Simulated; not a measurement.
Consider EuAs3, space group C2/m.

It takes space group C2/m (No. 12, monoclinic). Conventional cell: a = 9.393 Å, b = 7.640 Å, c = 5.763 Å, α = 90.00°, β = 112.11°, γ = 90.00°. Nearest to Eu lie 10 As at 3.07 to 3.51 Å. Nearest to As lie 4 As at 2.47 to 3.28 Å and 2 Eu at 3.18 to 3.51 Å. Nearest to As lie 4 As at 2.47 to 3.48 Å and 4 Eu at 3.07 to 3.44 Å. Farther neighbours are not listed.

```yaml
crystal:
  lattice:
    - [9.39309, -7.63989, 0.00000]
    - [9.39309, 0.00000, 0.00000]
    - [-2.16888, 0.00000, 5.33898]
  atoms:
    - { symbol: Eu, position: [0.00000, 0.83491, 0.66854] }
    - { symbol: Eu, position: [0.50000, 0.83491, 0.66854] }
    - { symbol: Eu, position: [0.00000, 0.16509, 0.33146] }
    - { symbol: Eu, position: [0.50000, 0.16509, 0.33146] }
    - { symbol: As, position: [0.00000, 0.50798, 0.22036] }
    - { symbol: As, position: [0.50000, 0.50798, 0.22036] }
    - { symbol: As, position: [0.00000, 0.49202, 0.77964] }
    - { symbol: As, position: [0.50000, 0.49202, 0.77964] }
    - { symbol: As, position: [0.27230, 0.08973, 0.19877] }
    - { symbol: As, position: [0.77230, 0.08973, 0.19877] }
    - { symbol: As, position: [0.72770, 0.63434, 0.19877] }
    - { symbol: As, position: [0.22770, 0.63434, 0.19877] }
    - { symbol: As, position: [0.72770, 0.91027, 0.80123] }
    - { symbol: As, position: [0.22770, 0.91027, 0.80123] }
    - { symbol: As, position: [0.27230, 0.36566, 0.80123] }
    - { symbol: As, position: [0.77230, 0.36566, 0.80123] }
```

Method: PBEsol with U = 6 eV on Eu f; plane-wave spin-polarised DFT, collinear, default PAW files, self-consistent single point. Run with cutoff 420 eV, 3×6×6 k-mesh, Fermi-Dirac occupations, smearing width 0.05 eV, search for lower states off, initial order antiferro q=(1/2,1/2,0) +-+-, supercell matrix ([2, 0, 0], [1, 1, 0], [0, 0, 1]), start orbitals atoms, PAW set soft 2, starting moments on Eu, summing to 0 μB. Functional: PBEsol with U = 6 eV on Eu f. The cell is a computed entry of a database, at its computed volume; whether it is the phase that this substance takes at low temperature was not checked, so the results belong to this structure alone. The program's own search for lower states was off in the run that this rests on. The 4f shell is half filled, so it carries no orbital moment to first order.

Question: Predict the site moment.

By Hund's rule a half-filled 4f shell holds seven parallel spins, so Eu carries about 7 μB. Opposed moments of equal size cancel, so the cell has no net moment. Symmetry leaves 3 kinds of site among the 16 atoms, and equivalent atoms carry values of equal size. Of the site moment by atom, the largest in size is 6.89 μB, on Eu1.

Site moment by atom:

```csv
atom,site moment (μB)
Eu1,6.89
Eu2,-6.89
Eu3,6.89
Eu4,-6.89
As5,-0.01
As6,0.01
As7,-0.01
As8,0.01
As9,0.01
As10,-0.01
As11,0.01
As12,-0.01
As13,0.01
As14,-0.01
As15,0.01
As16,-0.01
```

Measured cost: 96 s on 4 threads of Intel Xeon at 2.60GHz (Ice Lake), shared host (SCF, PBEsol+U, spin-polarised, EuAs3, 16 atoms, k-mesh 3×6×6, cutoff 420 eV).

[Logs and program files are shortened in this print: banners, set-up blocks, solver, clock and traceback lines can be left out without a mark of their own.]

[Logs are printed without paths, hosts, clocks, repeated set-up lines and the standing remarks that a program may print on its own settings, such as how far it seeks lower states.]

[Hosts, paths, dates, database ids (printed as entryN), source tags and the programs' standing remarks are cut or masked in the printed files.]

[Where a cell is said to come from a database of computed structures, the database is the Materials Project.]
